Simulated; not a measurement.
# S_Se in CdSe (F-43m), charge +1

How does the lattice of CdSe (F-43m) respond to S_Se at charge +1, and which states lie at the filling edge? The model is a cell of 54 host atoms with 1 Se taken out and 1 S put in.

Main program and level: unnamed code; plane-wave PAW DFT, r2SCAN; relaxation and single points of a defect supercell at fixed charge in a uniform background.

**1. Set-up**

The cell holds 54 atoms: 27 Cd, 26 Se and 1 S. Its edges and angles: a = 13.013 Å, b = 13.013 Å, c = 13.013 Å, α = 60.0°, β = 60.0°, γ = 60.0°. It derives from CdSe (space group F-43m). Nearest the centre at fractional (0.417, 0.417, 0.417): S28 at 0.00 Å, Cd27 at 2.66 Å, Cd45 at 2.66 Å, Cd33 at 2.66 Å, Cd29 at 2.66 Å, Se26 at 4.34 Å, Se24 at 4.34 Å, Se22 at 4.34 Å. The cell carries charge +1.

The host's dielectric constants go in as inputs: 8.43 for the electrons alone, 12.20 with the ions, computed on the host (DFPT, PBEsol, on the r2SCAN cell), and a cell off the functional's own equilibrium shifts the ionic part.

The cell's shortest repeat is 13.0 Å.

Spin is on, and the cell's moment is fixed at 1 μB.

**2. Relaxing the atoms, r2SCAN**

Each atom starts 0.05 Å or so off its site in a random direction: a symmetric start keeps its symmetry, and would miss off-centre moves and Jahn–Teller distortions. Forces are taken at one point at (¼, ¼, ¼). The cell holds 1 electron fewer than the neutral one, with a uniform background that keeps it neutral on the whole. The electron count is odd, so at least one spin is unpaired; this run locks the moment at 1 μB.

qp1_M1.relax/input.yaml reads:

```yaml
crystal:
  lattice:
    - [0.0, 9.20141056, 9.20141056]
    - [9.20141056, 0.0, 9.20141056]
    - [9.20141056, 9.20141056, 0.0]
  atoms:
    - { symbol: Cd, position: [0.0, 0.0, 0.0] }
    - { symbol: Se, position: [0.08333333, 0.08333333, 0.08333333] }
    - { symbol: Cd, position: [0.0, 0.0, 0.33333333] }
    - { symbol: Se, position: [0.08333333, 0.08333333, 0.41666667] }
    - { symbol: Cd, position: [0.0, 0.0, 0.66666667] }
    - { symbol: Se, position: [0.08333333, 0.08333333, 0.75] }
    - { symbol: Cd, position: [0.0, 0.33333333, 0.0] }
    - { symbol: Se, position: [0.08333333, 0.41666667, 0.08333333] }
    - { symbol: Cd, position: [0.0, 0.33333333, 0.33333333] }
    - { symbol: Se, position: [0.08333333, 0.41666667, 0.41666667] }
    - { symbol: Cd, position: [0.0, 0.33333333, 0.66666667] }
    - { symbol: Se, position: [0.08333333, 0.41666667, 0.75] }
    - { symbol: Cd, position: [0.0, 0.66666667, 0.0] }
    - { symbol: Se, position: [0.08333333, 0.75, 0.08333333] }
    - { symbol: Cd, position: [0.0, 0.66666667, 0.33333333] }
    - { symbol: Se, position: [0.08333333, 0.75, 0.41666667] }
    - { symbol: Cd, position: [0.0, 0.66666667, 0.66666667] }
    - { symbol: Se, position: [0.08333333, 0.75, 0.75] }
    - { symbol: Cd, position: [0.33333333, 0.0, 0.0] }
    - { symbol: Se, position: [0.41666667, 0.08333333, 0.08333333] }
    - { symbol: Cd, position: [0.33333333, 0.0, 0.33333333] }
    - { symbol: Se, position: [0.41666667, 0.08333333, 0.41666667] }
    - { symbol: Cd, position: [0.33333333, 0.0, 0.66666667] }
    - { symbol: Se, position: [0.41666667, 0.08333333, 0.75] }
    - { symbol: Cd, position: [0.33333333, 0.33333333, 0.0] }
    - { symbol: Se, position: [0.41666667, 0.41666667, 0.08333333] }
    - { symbol: Cd, position: [0.33333333, 0.33333333, 0.33333333] }
    - { symbol: S, position: [0.41666667, 0.41666667, 0.41666667] }
    - { symbol: Cd, position: [0.33333333, 0.33333333, 0.66666667] }
    - { symbol: Se, position: [0.41666667, 0.41666667, 0.75] }
    - { symbol: Cd, position: [0.33333333, 0.66666667, 0.0] }
    - { symbol: Se, position: [0.41666667, 0.75, 0.08333333] }
    - { symbol: Cd, position: [0.33333333, 0.66666667, 0.33333333] }
    - { symbol: Se, position: [0.41666667, 0.75, 0.41666667] }
    - { symbol: Cd, position: [0.33333333, 0.66666667, 0.66666667] }
    - { symbol: Se, position: [0.41666667, 0.75, 0.75] }
    - { symbol: Cd, position: [0.66666667, 0.0, 0.0] }
    - { symbol: Se, position: [0.75, 0.08333333, 0.08333333] }
    - { symbol: Cd, position: [0.66666667, 0.0, 0.33333333] }
    - { symbol: Se, position: [0.75, 0.08333333, 0.41666667] }
    - { symbol: Cd, position: [0.66666667, 0.0, 0.66666667] }
    - { symbol: Se, position: [0.75, 0.08333333, 0.75] }
    - { symbol: Cd, position: [0.66666667, 0.33333333, 0.0] }
    - { symbol: Se, position: [0.75, 0.41666667, 0.08333333] }
    - { symbol: Cd, position: [0.66666667, 0.33333333, 0.33333333] }
    - { symbol: Se, position: [0.75, 0.41666667, 0.41666667] }
    - { symbol: Cd, position: [0.66666667, 0.33333333, 0.66666667] }
    - { symbol: Se, position: [0.75, 0.41666667, 0.75] }
    - { symbol: Cd, position: [0.66666667, 0.66666667, 0.0] }
    - { symbol: Se, position: [0.75, 0.75, 0.08333333] }
    - { symbol: Cd, position: [0.66666667, 0.66666667, 0.33333333] }
    - { symbol: Se, position: [0.75, 0.75, 0.41666667] }
    - { symbol: Cd, position: [0.66666667, 0.66666667, 0.66666667] }
    - { symbol: Se, position: [0.75, 0.75, 0.75] }
  host:
    repeats: [3, 3, 3]
    atoms:
      - { symbol: Cd, position: [0.0, 0.0, 0.0] }
      - { symbol: Se, position: [0.25, 0.25, 0.25] }
total_charge: 1
basis:
  ecutwfc: 500
  xc_grid: 2
hamiltonian:
  xc: r2scan
  pseudopotentials: { kind: paw, paw: { folder: soft_1 } }
kpoints:
  mp_grid: { grid: [1, 1, 1], shift: [0.25, 0.25, 0.25] }
magnetization:
  spin_polarized: true
  initial_magnetization: 1
  spin_locking: { lock_magnetization: hard }
scf:
  occupations: { method: fixed }
  max_iter: 100
output:
  forces: true
  charged_corrections:
    epsilon: 8.43
    static_epsilon: 12.2
    defect_position: [0.416667, 0.416667, 0.416667]
relax:
  f_tol: 0.02
  max_steps: 80
  random_displacement: { amplitude: 0.05, seed: 5054 }
checkpoint:
  write: "../qp1_M1.relax.run"
  compress: false
  write_wavefunctions: true
  write_every: 100000
```

Launch:

```console
dft run input.yaml --threads 32 --pin off --max-ram 56524MiB --backend cuda --events-out ev --progress --plain --runs-dir out --max-vram 78GiB
```

What it wrote:

```text
Warning: This run holds its total moment fixed (magnetization.spin_locking.lock_magnetization: hard) and mixes its density by anderson or broyden (scf.mixing.algorithm, typed or taken by auto). Slabs  [...]
Engine: dft, aarch64-unknown-linux-gnu
[...]
Pseudopotential: Cd, paw, valence charge 20, recommended cutoff 500 eV (meta_gga), soft_1/Cd.paw
Pseudopotential: Se, paw, valence charge 16, recommended cutoff 500 eV (meta_gga), soft_1/Se.paw
Pseudopotential: S, paw, valence charge 6, recommended cutoff 500 eV (meta_gga), soft_1/S.paw
Functional definition: r2SCAN
[...]
Crystal: 54 atoms, lattice volume = 1558.092 Å³
Basis set: ecut = 500 eV, 39597 PW (Γ), exchange–correlation on 192×192×192 points (8 copies of the dense FFT grid, shifted against one another)
Bands: 578, of which v1, the nominal top of the filled ones, is band 481 counted from 1 (480 counted from 0)
[...]
k-points: 1
[...]
Functional: x = r2scan, c = r2scan; τ floored in thin density (d = 2e-4 eV/Å³)
SCF iter   1: F=—  HF=-366636.505164 eV  |F-HF|=—  |Δ(HF+E_count)|=         —  Δρ=2.64e-2 (↑2.63e-2 ↓2.64e-2)  dr2=4.00e1  dr2_τ=2.22e-2  dr2_m=3.03e-2  M=1.000 μB ∫|m|=1.026 μB  β_m=1.20  ethr=3.10e- [...]
[...]
spin=Collinear: Resta preconditioning applied to the charge; magnetization (m = ρ↑ − ρ↓) channel mixes plain (no charge-response kernel on spin).
SCF iter   2: F=—  HF=-366628.033530 eV  |F-HF|=—  |Δ(HF+E_count)|=    8.47e0  Δρ=1.57e-2 (↑1.57e-2 ↓1.57e-2)  dr2=1.36e1  dr2_τ=1.41e-1  dr2_m=8.03e-4  M=1.000 μB ∫|m|=1.205 μB  β_m=1.20  ethr=3.10e- [...]
[...]
SCF 1 converged in 19 iterations: F = -366625.114519 eV  dr2 = 1.44e-7
[...]
relax step   1: F+E_penalty+E_count = -366625.11451862 eV  Δ(F+E_penalty+E_count) = +0.000e0 eV  max|allowed force component| = 6.861e-1 eV/Å  Δτ_max = 0.0000 Å  (19 SCF iters, dr2 threshold 1.00e-5 e [...]
[...]
SCF 3 converged in 35 iterations: F = -366625.711661 eV  dr2 = 9.70e-8
[...]
relax step   3: F+E_penalty+E_count = -366625.71166069 eV  Δ(F+E_penalty+E_count) = -2.083e-1 eV  max|allowed force component| = 3.237e-2 eV/Å  Δτ_max = 0.0791 Å  (35 SCF iters, dr2 threshold 9.97e-6  [...]
[...]
Error: did not converge after 100 iterations: dr2 = 6.69e-6 (threshold 1.00e-7), under the density mixer `broyden`, which `scf.mixing.algorithm: auto` chose by the deck's other keys (type `scf.mixing. [...]
[...]
```

It took 28 s on 1 × NVIDIA GB200 with 32 threads of Arm Neoverse V2, shared host; peak memory 2.4 GiB.

No converged result was reached; the numbers in the log don't describe the system.

The program's message: “Error: did not converge after 100 iterations: dr2 = 6.69e-6 (threshold 1.00e-7), under the density mixer `broyden`, which `scf.mixing.algorithm: auto` chose by the deck's other keys (type `scf.mixing. …”

**3. Relaxation**

Random displacements of about 0.05 Å break the site symmetry at the start, so that the relaxation can reach a distorted minimum if there is one. Forces are taken at one point at (¼, ¼, ¼). The cell holds 1 electron fewer than the neutral one, with a uniform background that keeps it neutral on the whole. The electron count is odd, so at least one spin is unpaired; this run locks the moment at 1 μB.

The mend: a small smearing, so that levels that cross can share an electron.

qp1_M1.relax_smeared/input.yaml, as its differences from qp1_M1.relax/input.yaml of step 2:

```diff
@@ -79,3 +79,3 @@
 scf:
-  occupations: { method: fixed }
+  occupations: { method: fermi_dirac, width: 0.01 }
   max_iter: 100
@@ -92,3 +92,3 @@
 checkpoint:
-  write: "../qp1_M1.relax.run"
+  write: "../qp1_M1.relax_smeared.run"
   compress: false
```

What it wrote:

```text
[...]
Crystal: 54 atoms, lattice volume = 1558.092 Å³
Basis set: ecut = 500 eV, 39597 PW (Γ), exchange–correlation on 192×192×192 points (8 copies of the dense FFT grid, shifted against one another)
Bands: 578, of which v1, the nominal top of the filled ones, is band 481 counted from 1 (480 counted from 0)
[...]
SCF 1 converged in 16 iterations: F = -366625.119629 eV  dr2 = 7.68e-7
[...]
relax step   1: F+E_penalty+E_count = -366625.11962908 eV  Δ(F+E_penalty+E_count) = +0.000e0 eV  max|allowed force component| = 6.901e-1 eV/Å  Δτ_max = 0.0000 Å  (16 SCF iters, dr2 threshold 1.00e-5 e [...]
[...]
SCF 2 converged in 13 iterations: F = -366625.510291 eV  dr2 = 3.26e-7
[...]
SCF 3 converged in 9 iterations: F = -366625.721361 eV  dr2 = 1.74e-6
[...]
relax step   4: F+E_penalty+E_count = -366625.72292531 eV  Δ(F+E_penalty+E_count) = -1.564e-3 eV  max|allowed force component| = 1.198e-2 eV/Å  Δτ_max = 0.0095 Å  (9 SCF iters, accepted)
[...]
SCF 5 converged in 2 iterations: F = -366625.722925 eV  dr2 = 4.86e-8
[...]
SCF converged after 2 iterations
[...]
--- Relaxed structure (4 steps of the walk, 4 accepted, 0 SCFs on fresh bases) ---
[...]
```

Wall time 14 s (1 × NVIDIA GB200 with 32 threads); peak memory 4.4 GiB.

Step by step:

```
step  energy less that of the first step (eV)  largest force component (eV/Å)
   1                                   0.0000                          0.6901
   2                                  -0.3907                          0.4011
   3                                  -0.6017                          0.0381
   4                                  -0.6033                          0.0120
```

The atoms that moved most (Å, from the sites as typed, ahead of the random displacement, the mean shift of all atoms taken out):

```csv
atom,dx,dy,dz,length
Cd27,0.050,0.051,0.056,0.091
Cd33,-0.048,0.059,-0.048,0.090
Cd45,0.049,-0.051,-0.047,0.085
Cd29,-0.045,-0.047,0.049,0.081
Se46,-0.014,-0.017,-0.019,0.029
Se30,-0.013,-0.018,-0.014,0.026
Se34,-0.016,-0.007,-0.016,0.024
Se32,0.006,0.013,-0.016,0.022
```

The largest force component ends at 0.0120 eV/Å, within the tolerance of 0.02 eV/Å. The energy fell by 0.60 eV, counted from the randomly displaced start.

Neighbours of S28 at the end:

| atom | distance (Å) |
| --- | --- |
| Cd27 | 2.559 |
| Cd33 | 2.572 |
| Cd45 | 2.574 |
| Cd29 | 2.575 |
| Se22 | 4.317 |
| Se24 | 4.317 |
| Se16 | 4.318 |
| Se10 | 4.318 |
| Se46 | 4.318 |
| Se30 | 4.319 |
| Se40 | 4.319 |
| Se32 | 4.321 |
| Se12 | 4.321 |
| Se26 | 4.321 |
| Se34 | 4.322 |
| Se44 | 4.323 |

**4. Levels and charges at this geometry**

Defect states can disperse in a cell of this size, so the energy is taken again at a 2×2×2 shifted mesh, on the relaxed structure. This run also reports how far each state near the gap is spread, and the spin density at the nuclei.

The sampling is now a 2×2×2 shifted mesh.

qp1_M1.point/input.yaml reads:

```yaml
crystal:
  checkpoint: "../qp1_M1.relax_smeared.run"
  host: checkpoint
total_charge: 1
basis:
  ecutwfc: 500
  xc_grid: 2
hamiltonian:
  xc: r2scan
  pseudopotentials: { kind: paw, paw: { folder: soft_1 } }
kpoints:
  mp_grid: { grid: [2, 2, 2], shift: [0.5, 0.5, 0.5] }
magnetization:
  spin_polarized: true
  initial_magnetization: 1
  spin_locking: { lock_magnetization: hard }
scf:
  occupations: { method: fermi_dirac, width: 0.01 }
  max_iter: 100
output:
  forces: true
  eigenvalues: true
  charged_corrections:
    epsilon: 8.43
    static_epsilon: 12.2
    defect_position: [0.416667, 0.416667, 0.416667]
  eigenstates: { localisation: true }
  populations: true
  efg: {}
checkpoint:
  read: "../qp1_M1.relax_smeared.run"
  write: "../qp1_M1.point.run"
  compress: false
  write_wavefunctions: false
  write_every: 100000
```

What it wrote:

```text
[...]
crystal.checkpoint: the structure is that of <dir>, a `relax` run, at its step 4: its result, under r2scan at a charge of 1 e; 54 atoms read, 0 with a starting moment; crystal.structure_sha256 for thi [...]
Cd: output.efg is read without spin–orbit coupling, which moves field gradients at and beside such atoms by some per cent and up to a factor of two; PAW files take it under magnetization.noncollinear  [...]
[...]
Crystal: 54 atoms, lattice volume = 1558.092 Å³
Basis set: ecut = 500 eV, 39597 PW (Γ), exchange–correlation on 192×192×192 points (8 copies of the dense FFT grid, shifted against one another)
Bands: 578, of which v1, the nominal top of the filled ones, is band 481 counted from 1 (480 counted from 0)
[...]
k-points: 4 of 8 (time reversal used)
[...]
SCF 1 converged in 10 iterations: F = -366627.771197 eV  dr2 = 4.32e-8
[...]
SCF converged after 10 iterations
[...]
--- Löwdin populations: 54 sites ---
[...]
spilling = 0.004898 (of n_electrons = 961.000000)
[...]
```

The job ended after 18 s (1 × NVIDIA GB200 with 32 threads; peak memory 5.3 GiB).

Under r2SCAN at a 2×2×2 shifted mesh the largest force component on this structure is 0.04 eV/Å.

From eigenstates.tsv, first k-point; energies on the run's zero. The participation number counts the atoms that a state is spread over, of 54; bands count from 0.

```
spin  band  energy (eV)  occupation  participation  largest share on  share
down   473        5.945        1.00           39.4               Se2   0.04
down   474        6.014        1.00           32.8               Se4   0.06
down   475        6.014        1.00           32.8               Se8   0.05
down   476        6.031        1.00           34.0              Se32   0.04
down   477        6.192        1.00           38.2              Se16   0.04
down   478        6.193        1.00           38.2               Se2   0.04
down   479        6.521        0.00           37.4               Se6   0.03
down   480        6.521        0.00           37.4              Se18   0.03
down   481        8.153        0.00           53.3              Cd33   0.02
down   482        9.287        0.00           52.3              Cd45   0.03
down   483        9.446        0.00           51.4               Cd5   0.03
  up   475        5.971        1.00           32.8               Se8   0.05
  up   476        5.987        1.00           34.0              Se44   0.05
  up   477        6.148        1.00           38.2              Se16   0.04
  up   478        6.149        1.00           38.2               Se2   0.04
  up   479        6.474        1.00           37.5               Se6   0.03
  up   480        6.475        1.00           37.5              Se18   0.03
  up   481        8.148        0.00           53.3              Cd33   0.02
  up   482        9.286        0.00           52.3              Cd45   0.03
  up   483        9.447        0.00           51.4               Cd5   0.03
  up   484        9.655        0.00           36.3              Cd27   0.09
  up   485        9.687        0.00           45.3              Cd31   0.04
```

The atoms' spheres hold 0.75 of the 1 μB, none over 0.03 μB.

Isotropic hyperfine couplings from the contact spin densities (Fermi contact term with core polarisation, no dipolar part), the largest:

```
atom  isotope  distance from the centre (Å)  contact spin density (e/Å³)  A (MHz)
 Cd1    111Cd                          7.97                       -0.326     46.0
Cd13    111Cd                          7.96                       -0.322     45.4
 Cd5    111Cd                          7.97                       -0.322     45.4
Cd37    111Cd                          7.97                       -0.321     45.3
Cd53    111Cd                          7.96                       -0.307     43.3
Cd35    111Cd                          5.09                       -0.304     42.9
Cd47    111Cd                          5.08                       -0.304     42.9
Cd51    111Cd                          5.09                       -0.304     42.9
Cd17    111Cd                          5.08                       -0.299     42.1
Cd49    111Cd                          5.09                       -0.298     42.1
```

From the caveats of place-levels on the r2SCAN run of this state at a 2×2×2 shifted mesh, each cut to its opening words:

- charge +1 (1 μB): it parts from the run at its places by a charge that spreads by about 4.1 Å along one vector (1.8 Å or more is wide), by its potential at epsilon 8.43, taken [...]
- charge +1 (1 μB): a band-filling correction moves a carrier to the host's band edge, which changes its energy by -0.203 eV
- charge +1 (1 μB): its moments are held at its close (magnetization.spin_locking), by a field of 0.048 eV a Bohr magneton, and its energy and levels are of the state that this [...]
- charge +1 (1 μB): flagged: stability check not made

**5. What came out**

```yaml
charge: +1
total_moment: 1.00 μB, locked in the input
energy_gained_in_the_first_finished_relaxation_of_this_state_as_set_up: 0.60 eV, from the randomly displaced start
largest_displacement_from_the_ideal_sites: 0.09 Å
neighbours_of_s28: Cd 2.56, Cd 2.57, Cd 2.57, Cd 2.57, Se 4.32, Se 4.32, Se 4.32, Se 4.32, Se 4.32, Se 4.32, Se 4.32, Se 4.32, Se 4.32, Se 4.32 Å
move_of_s28_off_its_site: 0.01 Å
states_at_the_filling_edge: filled in part
```

**Reading.** At charge +1 the cell relaxes by 0.60 eV from its start (a figure that depends in part on that start) in its first finished relaxation; after the last one (r2SCAN) atoms stand up to 0.09 Å from the ideal sites. place-levels (r2SCAN) holds charge +1 at 1 μB, and puts (+1/0) at 0.00 eV (with band filling) above the valence top, with a gap of 1.03 eV. The energy fell by 0.603 eV from the randomly displaced start; against the sites as typed, Cd27 ends farthest off, by 0.09 Å, once the mean shift is taken out. Against a neutral run at the same places, place-levels reads the difference in charge as wide (4.05 Å where it is widest against the cell, wide from 1.84 Å); the carrier so read can be that of either run. Under r2SCAN at a 2×2×2 shifted mesh, some levels at the filling edge are filled in part, under a smearing of 0.01 eV. Under r2SCAN at a 2×2×2 shifted mesh, the place-levels run that reads this state adds a band-filling term of -0.20 eV, which it does where it finds carriers beyond a band edge of the host. Under r2SCAN the spin or a carrier reads as spread out; as far as it is, those hyperfine couplings shrink as the cell grows and aren't those of a centre alone. Fixed occupations did not converge here, and a width of 0.01 eV did. What this leaves open: r2SCAN makes the gap too small and tends to spread out bound carriers; spin–orbit coupling, which can matter with heavy atoms, is left out.

[Logs are printed without paths, hosts, clocks, repeated set-up lines and the standing remarks that a program may print on its own settings, such as how far it seeks lower states.]

[Hosts, paths, dates, database ids (printed as entryN), source tags and the programs' standing remarks are cut or masked in the printed files.]

[A defect's name tells the site on which it was built; relaxed atoms can leave that site.]

[For some hosts the program warned that the k-mesh of the response run may be too coarse for force constants and the static dielectric constant; such warnings are not shown here.]
